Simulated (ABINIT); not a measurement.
# TlBr (Pm-3m): a self-consistent loop beyond G0W0, cycle by cycle, part 2 of 4

How far does self-consistency move the gap of TlBr (Pm-3m)?

ABINIT 10.8.3; PBE and many-body steps on it, plane waves. Known limits of the many-body steps: not at the basis limit; no spin-orbit coupling; coarse k mesh.

So far. Step 4 (G0W0): The gap on the mesh goes from 1.86 eV to 3.41 eV, a correction of +1.55 eV. Step 5 (QSGW, cycle 1): Against G0W0 in ABINIT (4×4×4 mesh, 121 bands, screening to 136.1 eV, Godby-Needs plasmon pole), the gap moves by +0.341 eV.

## Step 6: Screening, 4×4×4 mesh, 121 bands, screening to 136.1 eV

This step: RPA screening on PBE, plane waves, norm-conserving pseudopotentials.

The input, run.abi:

```
acell 3*1.0 Angstrom
rprim 
  3.980000000000 0.000000000000 0.000000000000
  0.000000000000 3.980000000000 0.000000000000
  0.000000000000 0.000000000000 3.980000000000
ntypat 2
znucl 81 35
natom 2
typat 1 2
xred 
  0.000000000000 0.000000000000 0.000000000000
  0.500000000000 0.500000000000 0.500000000000
pp_dirpath "pseudos"
pseudos "Tl.upf, Br.upf"
ecut 34
ngkpt 4 4 4
nshiftk 1
shiftk 0 0 0
kptopt 1
chksymbreak 0
istwfk *1
occopt 1
irdwfk 1
optdriver 3
nband 121
ecuteps 5
inclvkb 2
awtr 1
symchi 1
gwcalctyp 28
mbpt_sciss 2.231 eV
nqptdm 1
qptdm 
  0 0 0
indata_prefix "in"
outdata_prefix "out"
tmpdata_prefix "tmp"
```

Started as:

```bash
OMP_NUM_THREADS=1 mpirun -n 4 abinit run.abi > log
```

What it wrote:

```text
.Version 10.8.3 of ABINIT. v10.8.2 released Aug 2026.

 Symmetries : space group Pm -3 m (#221); Bravais cP (primitive cubic)
[... echo of the input left out ...]
== DATASET  1 ==================================================================
-   mpi_nproc: 4, omp_nthreads: 1 (-1 if OMP is not activated)

--- !DatasetInfo
iteration_state: {dtset: 1, }
dimensions: {natom: 2, nkpt: 10, mband: 121, nsppol: 1, nspinor: 1, nspden: 1, mpw: 4068, }
cutoff_energies: {ecut:  34.0, pawecutdg:  -1.0, }
electrons: {nelect:   3.80000000E+01, charge:   0.00000000E+00, occopt:   1.00000000E+00, tsmear:   1.00000000E-02, }

 SCREENING: Calculation of the susceptibility and dielectric matrices

 Based on a program developped by R.W. Godby, V. Olevano, G. Onida, and L. Reining.
 Incorporated in ABINIT by V. Olevano, G.-M. Rignanese, and M. Torrent.
.Using double precision arithmetic ; gwpc =  8

[... cell and pseudopotentials left out ...]
--------------------------------------------------------------------------------

 ==== K-mesh for the wavefunctions ====
 Number of points in the irreducible wedge :    10
[... list of points left out ...]
 Together with 48 symmetry operations and time-reversal symmetry
 yields    64 points in the full Brillouin Zone.

 ==== Q-mesh for the screening function ====
 Number of points in the irreducible wedge :    10
[... list of points left out ...]
 Together with 48 symmetry operations and time-reversal symmetry
 yields    64 points in the full Brillouin Zone.

 setmesh: FFT mesh size selected  =    27x   27x   27
          total number of points  =        19683

 vcoul_init : cutoff-mode = AUXILIARY_FUNCTION
 q-points for optical limit:   1
     1)      0.000010    0.000020    0.000030

 Dielectric matrix will be calculated only for some
 selected q points provided by the user through the input variables
 nqptdm and qptdm

- screening: taking advantage of time-reversal symmetry
- Maximum band index for partially occupied states nbvw = 19
- Remaining bands to be divided among processors   nbcw = 102
- Number of bands treated by each node ~25

 rdqps: reading QP wavefunctions of the previous step
        looking for file in_QPS
 file not found, 1st iteration initialized with KS eigenelements

 screening : performing a first self-consistency
 update of the energies in W by a scissor operator
 applying a scissor operator of [eV] :   2.231

 Number of electrons calculated from density =   38.0000; Expected =   38.0000
 average of density, n =  0.089318
 r_s =    1.3878
 omega_plasma =   28.8287 [eV]

 calculating chi0 at frequencies [eV] :
  1    0.000000E+00    0.000000E+00
  2    0.000000E+00    2.882866E+01

--------------------------------------------------------------------------------
  q-point number  1        q = ( 0.000000, 0.000000, 0.000000) [r.l.u.]
--------------------------------------------------------------------------------
[... chi0 elements left out ...]
 For q-point:  0.000010 0.000020 0.000030
  dielectric constant =   4.7244
  dielectric constant without local fields =   5.3970

  Average fulfillment of the sum rule on Im[epsilon] for q-point    1 :     67.37  [%]
[... wings left out ...]
== END DATASET(S) ==============================================================
================================================================================

 -outvars: echo values of variables after computation  --------
           etotal      0.0000000000E+00
            nband         121
             nkpt          10
          spgroup         221
 [... the other variables as echoed above ...]

 Calculation completed.
```

Wall time 13 s (4 MPI ranks of Arm Neoverse V1, shared host); peak memory 1 GiB; 52 s of CPU time.

This step gave:

```yaml
eps_infinity_with_local_fields_on_this_mesh_along_the_program_s_q_direction: 4.724
the_same_without_local_fields: 5.397
plasma_frequency: 28.83 eV
plane_waves_in_the_screening_matrix: 251
```

This screening uses the functional's bands under a rigid shift, the mean opening of the cycle before.

## Step 7: Screening, 4×4×4 mesh, 121 bands, screening to 136.1 eV

This step: RPA screening on PBE from quasiparticle energies and orbitals, plane waves, norm-conserving pseudopotentials.

run.abi, as its differences from that of step 6:

```diff
@@ -29,7 +29,15 @@
 symchi 1
+irdqps 1
 gwcalctyp 28
-mbpt_sciss 2.231 eV
-nqptdm 1
+nqptdm 9
 qptdm 
-  0 0 0
+  0.2500000000 0.0000000000 0.0000000000
+  0.5000000000 0.0000000000 0.0000000000
+  0.2500000000 0.2500000000 0.0000000000
+  0.5000000000 0.2500000000 0.0000000000
+  0.5000000000 0.5000000000 0.0000000000
+  0.2500000000 0.2500000000 0.2500000000
+  0.5000000000 0.2500000000 0.2500000000
+  0.5000000000 0.5000000000 0.2500000000
+  0.5000000000 0.5000000000 0.5000000000
 indata_prefix "in"
```

The input, mrgscr.stdin:

```
2
merged
q0_SCR
out_SCR
1
```

Started as:

```bash
OMP_NUM_THREADS=1 mpirun -n 4 abinit run.abi > log; mrgscr < mrgscr.stdin
```

What it wrote:

```text
.Version 10.8.3 of ABINIT. v10.8.2 released Aug 2026.

 Symmetries : space group Pm -3 m (#221); Bravais cP (primitive cubic)
[... echo of the input left out ...]
== DATASET  1 ==================================================================
-   mpi_nproc: 4, omp_nthreads: 1 (-1 if OMP is not activated)

--- !DatasetInfo
iteration_state: {dtset: 1, }
dimensions: {natom: 2, nkpt: 10, mband: 121, nsppol: 1, nspinor: 1, nspden: 1, mpw: 4068, }
cutoff_energies: {ecut:  34.0, pawecutdg:  -1.0, }
[...]
q-point number  1        q = ( 0.250000, 0.000000, 0.000000) [r.l.u.]
--------------------------------------------------------------------------------
[... chi0 elements left out ...]
  Average fulfillment of the sum rule on Im[epsilon] for q-point    2 :     81.36  [%]

--------------------------------------------------------------------------------
  q-point number  2        q = ( 0.500000, 0.000000, 0.000000) [r.l.u.]
--------------------------------------------------------------------------------
[... chi0 elements left out ...]
  Average fulfillment of the sum rule on Im[epsilon] for q-point    3 :     74.92  [%]

 [... 7 further q-points ...]
```

Run time: 57 s. Hardware: 4 MPI ranks; peak memory 0.95 GiB; 3.8 min of CPU time.

This step gave:

```
plasma frequency                    : 28.83 eV
plane waves in the screening matrix : 251
```

This screening reads the quasiparticle levels of the cycle before.

## Step 8: QSGW, cycle 2

The corrected levels of the last cycle go back in.

This step: QSGW on PBE, plane waves, norm-conserving pseudopotentials.

run.abi, as its differences from that of step 7:

```diff
@@ -23,12 +23,10 @@
 irdwfk 1
-optdriver 3
+optdriver 4
 nband 121
-ecuteps 5
-inclvkb 2
-awtr 1
-symchi 1
-irdqps 1
 gwcalctyp 28
-nqptdm 9
-qptdm 
+ecutsigx 34
+symsigma 0
+nkptgw 10
+kptgw 
+  0.0000000000 0.0000000000 0.0000000000
   0.2500000000 0.0000000000 0.0000000000
@@ -42,2 +40,18 @@
   0.5000000000 0.5000000000 0.5000000000
+bdgw 
+  16 37
+  16 37
+  16 37
+  16 37
+  16 37
+  16 37
+  16 37
+  16 37
+  16 37
+  16 37
+ecuteps 5
+irdscr 1
+ppmodel 1
+irdqps 1
+rhoqpmix 0.3
 indata_prefix "in"
```

Started as:

```bash
OMP_NUM_THREADS=1 mpirun -n 4 abinit run.abi > log
```

What it wrote:

```text
.Version 10.8.3 of ABINIT. v10.8.2 released Aug 2026.

 Symmetries : space group Pm -3 m (#221); Bravais cP (primitive cubic)
[... echo of the input left out ...]
== DATASET  1 ==================================================================
-   mpi_nproc: 4, omp_nthreads: 1 (-1 if OMP is not activated)

--- !DatasetInfo
iteration_state: {dtset: 1, }
dimensions: {natom: 2, nkpt: 10, mband: 121, nsppol: 1, nspinor: 1, nspden: 1, mpw: 4068, }
cutoff_energies: {ecut:  34.0, pawecutdg:  -1.0, }
[...]
.  kptgw no:  3; Maximum DeltaE = (   0.333   0.000) for band index: 22
[...]
.  kptgw no:  9; Maximum DeltaE = (   0.300   0.000) for band index: 22
.  kptgw no: 10; Maximum DeltaE = (   0.709  -0.008) for band index: 13

== END DATASET(S) ==============================================================
================================================================================

 -outvars: echo values of variables after computation  --------
           etotal      0.0000000000E+00
            nband         121
             nkpt          10
          spgroup         221
 [... the other variables as echoed above ...]

 Calculation completed.
```

The job ended after 9.2 min (4 MPI ranks; peak memory 1.8 GiB; 37 min of CPU time).

This step gave:

- quasiparticle gap on the mesh: 4.224 eV
- gap of the density functional on the mesh: 1.862 eV
- k of the valence top: 0.5, 0, 0
- k of the conduction bottom: 0.5, 0, 0
- least direct quasiparticle gap on the computed points: 4.224 eV

Against the cycle before, the gap moves by +0.475 eV.

## Step 9: Screening, 4×4×4 mesh, 121 bands, screening to 136.1 eV

This step: RPA screening on PBE, plane waves, norm-conserving pseudopotentials.

The input, run.abi:

```
acell 3*1.0 Angstrom
rprim 
  3.980000000000 0.000000000000 0.000000000000
  0.000000000000 3.980000000000 0.000000000000
  0.000000000000 0.000000000000 3.980000000000
ntypat 2
znucl 81 35
natom 2
typat 1 2
xred 
  0.000000000000 0.000000000000 0.000000000000
  0.500000000000 0.500000000000 0.500000000000
pp_dirpath "pseudos"
pseudos "Tl.upf, Br.upf"
ecut 34
ngkpt 4 4 4
nshiftk 1
shiftk 0 0 0
kptopt 1
chksymbreak 0
istwfk *1
occopt 1
irdwfk 1
optdriver 3
nband 121
ecuteps 5
inclvkb 2
awtr 1
symchi 1
gwcalctyp 28
mbpt_sciss 2.719 eV
nqptdm 1
qptdm 
  0 0 0
indata_prefix "in"
outdata_prefix "out"
tmpdata_prefix "tmp"
```

What it wrote:

```text
.Version 10.8.3 of ABINIT. v10.8.2 released Aug 2026.

 Symmetries : space group Pm -3 m (#221); Bravais cP (primitive cubic)
[... echo of the input left out ...]
== DATASET  1 ==================================================================
-   mpi_nproc: 4, omp_nthreads: 1 (-1 if OMP is not activated)

--- !DatasetInfo
iteration_state: {dtset: 1, }
dimensions: {natom: 2, nkpt: 10, mband: 121, nsppol: 1, nspinor: 1, nspden: 1, mpw: 4068, }
cutoff_energies: {ecut:  34.0, pawecutdg:  -1.0, }
[...]
[... chi0 elements left out ...]
 For q-point:  0.000010 0.000020 0.000030
  dielectric constant =   4.4975
  dielectric constant without local fields =   5.1241

  Average fulfillment of the sum rule on Im[epsilon] for q-point    1 :     68.15  [%]
[... wings left out ...]
== END DATASET(S) ==============================================================
================================================================================

 -outvars: echo values of variables after computation  --------
           etotal      0.0000000000E+00
            nband         121
             nkpt          10
          spgroup         221
 [... the other variables as echoed above ...]

 Calculation completed.
```

Wall time 14 s (4 MPI ranks); peak memory 0.96 GiB; 54 s of CPU time.

Numbers from this step:

- ε∞ with local fields, on this mesh, along the program's q direction: 4.497
- the same without local fields: 5.124
- plasma frequency: 28.83 eV
- plane waves in the screening matrix: 251

This screening uses the functional's bands under a rigid shift, the mean opening of the cycle before.

## Step 10: Screening, 4×4×4 mesh, 121 bands, screening to 136.1 eV

This step: RPA screening on PBE from quasiparticle energies and orbitals, plane waves, norm-conserving pseudopotentials.

run.abi, as its differences from that of step 9:

```diff
@@ -29,7 +29,15 @@
 symchi 1
+irdqps 1
 gwcalctyp 28
-mbpt_sciss 2.719 eV
-nqptdm 1
+nqptdm 9
 qptdm 
-  0 0 0
+  0.2500000000 0.0000000000 0.0000000000
+  0.5000000000 0.0000000000 0.0000000000
+  0.2500000000 0.2500000000 0.0000000000
+  0.5000000000 0.2500000000 0.0000000000
+  0.5000000000 0.5000000000 0.0000000000
+  0.2500000000 0.2500000000 0.2500000000
+  0.5000000000 0.2500000000 0.2500000000
+  0.5000000000 0.5000000000 0.2500000000
+  0.5000000000 0.5000000000 0.5000000000
 indata_prefix "in"
```

mrgscr.stdin is that of step 7.

Started as:

```bash
OMP_NUM_THREADS=1 mpirun -n 4 abinit run.abi > log; mrgscr < mrgscr.stdin
```

What it wrote:

```text
.Version 10.8.3 of ABINIT. v10.8.2 released Aug 2026.

 Symmetries : space group Pm -3 m (#221); Bravais cP (primitive cubic)
[... echo of the input left out ...]
== DATASET  1 ==================================================================
-   mpi_nproc: 4, omp_nthreads: 1 (-1 if OMP is not activated)

--- !DatasetInfo
iteration_state: {dtset: 1, }
dimensions: {natom: 2, nkpt: 10, mband: 121, nsppol: 1, nspinor: 1, nspden: 1, mpw: 4068, }
cutoff_energies: {ecut:  34.0, pawecutdg:  -1.0, }
[...]
q-point number  1        q = ( 0.250000, 0.000000, 0.000000) [r.l.u.]
--------------------------------------------------------------------------------
[... chi0 elements left out ...]
  Average fulfillment of the sum rule on Im[epsilon] for q-point    2 :     82.34  [%]

--------------------------------------------------------------------------------
  q-point number  2        q = ( 0.500000, 0.000000, 0.000000) [r.l.u.]
--------------------------------------------------------------------------------
[... chi0 elements left out ...]
  Average fulfillment of the sum rule on Im[epsilon] for q-point    3 :     75.67  [%]

 [... 7 further q-points ...]
```

Elapsed: 60 s, on 4 MPI ranks; peak memory 0.95 GiB.

This step gave:

* plasma frequency: 28.83 eV
* plane waves in the screening matrix: 251

This screening reads the quasiparticle levels of the cycle before.

## Step 11: QSGW, cycle 3

This step: QSGW on PBE, plane waves, norm-conserving pseudopotentials.

run.abi, as its differences from that of step 10:

```diff
@@ -23,12 +23,10 @@
 irdwfk 1
-optdriver 3
+optdriver 4
 nband 121
-ecuteps 5
-inclvkb 2
-awtr 1
-symchi 1
-irdqps 1
 gwcalctyp 28
-nqptdm 9
-qptdm 
+ecutsigx 34
+symsigma 0
+nkptgw 10
+kptgw 
+  0.0000000000 0.0000000000 0.0000000000
   0.2500000000 0.0000000000 0.0000000000
@@ -42,2 +40,18 @@
   0.5000000000 0.5000000000 0.5000000000
+bdgw 
+  16 37
+  16 37
+  16 37
+  16 37
+  16 37
+  16 37
+  16 37
+  16 37
+  16 37
+  16 37
+ecuteps 5
+irdscr 1
+ppmodel 1
+irdqps 1
+rhoqpmix 0.3
 indata_prefix "in"
```

Started as:

```bash
OMP_NUM_THREADS=1 mpirun -n 4 abinit run.abi > log
```

What it wrote:

```text
.Version 10.8.3 of ABINIT. v10.8.2 released Aug 2026.

 Symmetries : space group Pm -3 m (#221); Bravais cP (primitive cubic)
[... echo of the input left out ...]
== DATASET  1 ==================================================================
-   mpi_nproc: 4, omp_nthreads: 1 (-1 if OMP is not activated)

--- !DatasetInfo
iteration_state: {dtset: 1, }
dimensions: {natom: 2, nkpt: 10, mband: 121, nsppol: 1, nspinor: 1, nspden: 1, mpw: 4068, }
cutoff_energies: {ecut:  34.0, pawecutdg:  -1.0, }
[...]
.  kptgw no:  3; Maximum DeltaE = (   0.080  -0.003) for band index: 11
[...]
.  kptgw no:  9; Maximum DeltaE = (   0.096   0.003) for band index: 15
.  kptgw no: 10; Maximum DeltaE = (   0.142   0.003) for band index: 12

== END DATASET(S) ==============================================================
================================================================================

 -outvars: echo values of variables after computation  --------
           etotal      0.0000000000E+00
            nband         121
             nkpt          10
          spgroup         221
 [... the other variables as echoed above ...]

 Calculation completed.
```

Elapsed: 10 min, on 4 MPI ranks; peak memory 1.8 GiB.

Numbers from this step:

| Property | Result |
| --- | --- |
| quasiparticle gap on the mesh | 4.254 eV |
| gap of the density functional on the mesh | 1.862 eV |
| k of the valence top | 0.5, 0, 0 |
| k of the conduction bottom | 0.5, 0, 0 |
| least direct quasiparticle gap on the computed points | 4.254 eV |

Against the cycle before, the gap moves by +0.030 eV.

## Step 12: Screening, 4×4×4 mesh, 121 bands, screening to 136.1 eV

This step: RPA screening on PBE, plane waves, norm-conserving pseudopotentials.

The input, run.abi:

```
acell 3*1.0 Angstrom
rprim 
  3.980000000000 0.000000000000 0.000000000000
  0.000000000000 3.980000000000 0.000000000000
  0.000000000000 0.000000000000 3.980000000000
ntypat 2
znucl 81 35
natom 2
typat 1 2
xred 
  0.000000000000 0.000000000000 0.000000000000
  0.500000000000 0.500000000000 0.500000000000
pp_dirpath "pseudos"
pseudos "Tl.upf, Br.upf"
ecut 34
ngkpt 4 4 4
nshiftk 1
shiftk 0 0 0
kptopt 1
chksymbreak 0
istwfk *1
occopt 1
irdwfk 1
optdriver 3
nband 121
ecuteps 5
inclvkb 2
awtr 1
symchi 1
gwcalctyp 28
mbpt_sciss 2.716 eV
nqptdm 1
qptdm 
  0 0 0
indata_prefix "in"
outdata_prefix "out"
tmpdata_prefix "tmp"
```

What it wrote:

```text
.Version 10.8.3 of ABINIT. v10.8.2 released Aug 2026.

 Symmetries : space group Pm -3 m (#221); Bravais cP (primitive cubic)
[... echo of the input left out ...]
== DATASET  1 ==================================================================
-   mpi_nproc: 4, omp_nthreads: 1 (-1 if OMP is not activated)

--- !DatasetInfo
iteration_state: {dtset: 1, }
dimensions: {natom: 2, nkpt: 10, mband: 121, nsppol: 1, nspinor: 1, nspden: 1, mpw: 4068, }
cutoff_energies: {ecut:  34.0, pawecutdg:  -1.0, }
[...]
[... chi0 elements left out ...]
 For q-point:  0.000010 0.000020 0.000030
  dielectric constant =   4.4988
  dielectric constant without local fields =   5.1256

  Average fulfillment of the sum rule on Im[epsilon] for q-point    1 :     68.14  [%]
[... wings left out ...]
== END DATASET(S) ==============================================================
================================================================================

 -outvars: echo values of variables after computation  --------
           etotal      0.0000000000E+00
            nband         121
             nkpt          10
          spgroup         221
 [... the other variables as echoed above ...]

 Calculation completed.
```

Wall time 14 s (4 MPI ranks); peak memory 0.96 GiB.

This step gave:

```yaml
eps_infinity_with_local_fields_on_this_mesh_along_the_program_s_q_direction: 4.499
the_same_without_local_fields: 5.126
plasma_frequency: 28.83 eV
plane_waves_in_the_screening_matrix: 251
```

This screening uses the functional's bands under a rigid shift, the mean opening of the cycle before.

## Step 13: Screening, 4×4×4 mesh, 121 bands, screening to 136.1 eV

This step: RPA screening on PBE from quasiparticle energies and orbitals, plane waves, norm-conserving pseudopotentials.

run.abi, as its differences from that of step 12:

```diff
@@ -29,7 +29,15 @@
 symchi 1
+irdqps 1
 gwcalctyp 28
-mbpt_sciss 2.716 eV
-nqptdm 1
+nqptdm 9
 qptdm 
-  0 0 0
+  0.2500000000 0.0000000000 0.0000000000
+  0.5000000000 0.0000000000 0.0000000000
+  0.2500000000 0.2500000000 0.0000000000
+  0.5000000000 0.2500000000 0.0000000000
+  0.5000000000 0.5000000000 0.0000000000
+  0.2500000000 0.2500000000 0.2500000000
+  0.5000000000 0.2500000000 0.2500000000
+  0.5000000000 0.5000000000 0.2500000000
+  0.5000000000 0.5000000000 0.5000000000
 indata_prefix "in"
```

mrgscr.stdin is that of step 10.

Started as:

```bash
OMP_NUM_THREADS=1 mpirun -n 4 abinit run.abi > log; mrgscr < mrgscr.stdin
```

What it wrote:

```text
.Version 10.8.3 of ABINIT. v10.8.2 released Aug 2026.

 Symmetries : space group Pm -3 m (#221); Bravais cP (primitive cubic)
[... echo of the input left out ...]
== DATASET  1 ==================================================================
-   mpi_nproc: 4, omp_nthreads: 1 (-1 if OMP is not activated)

--- !DatasetInfo
iteration_state: {dtset: 1, }
dimensions: {natom: 2, nkpt: 10, mband: 121, nsppol: 1, nspinor: 1, nspden: 1, mpw: 4068, }
cutoff_energies: {ecut:  34.0, pawecutdg:  -1.0, }
[...]
q-point number  1        q = ( 0.250000, 0.000000, 0.000000) [r.l.u.]
--------------------------------------------------------------------------------
[... chi0 elements left out ...]
  Average fulfillment of the sum rule on Im[epsilon] for q-point    2 :     82.61  [%]

--------------------------------------------------------------------------------
  q-point number  2        q = ( 0.500000, 0.000000, 0.000000) [r.l.u.]
--------------------------------------------------------------------------------
[... chi0 elements left out ...]
  Average fulfillment of the sum rule on Im[epsilon] for q-point    3 :     75.87  [%]

 [... 7 further q-points ...]
```

Elapsed: 61 s, on 4 MPI ranks; peak memory 0.95 GiB; 4.1 min of CPU time.

This step gave:

```yaml
plasma_frequency: 28.83 eV
plane_waves_in_the_screening_matrix: 251
```

This screening reads the quasiparticle levels of the cycle before.

[end of part 2 of 4]

[Paths, hosts, dates, memory and timing lines, banners, echoed tables and standing remarks are left out of the program output.]

[Logs are printed without paths, hosts, clocks, repeated set-up lines and the standing remarks that a program may print on its own settings, such as how far it seeks lower states.]

[Runs of the session that timed out or met a known fault of the program may be left out.]

[Hosts, paths, dates, database ids (printed as entryN), source tags and the programs' standing remarks are cut or masked in the printed files.]

[G0W0 gaps are taken among the corrected bands and points alone; a level outside them can change the order at an edge.]

[Where the unnamed code stands beside ABINIT at settings called matched, ABINIT's density can come from a denser mesh and the files from another edition; pairs whose starting gaps differed by over 0.03 eV were left out, so agreement reads better than it is.]
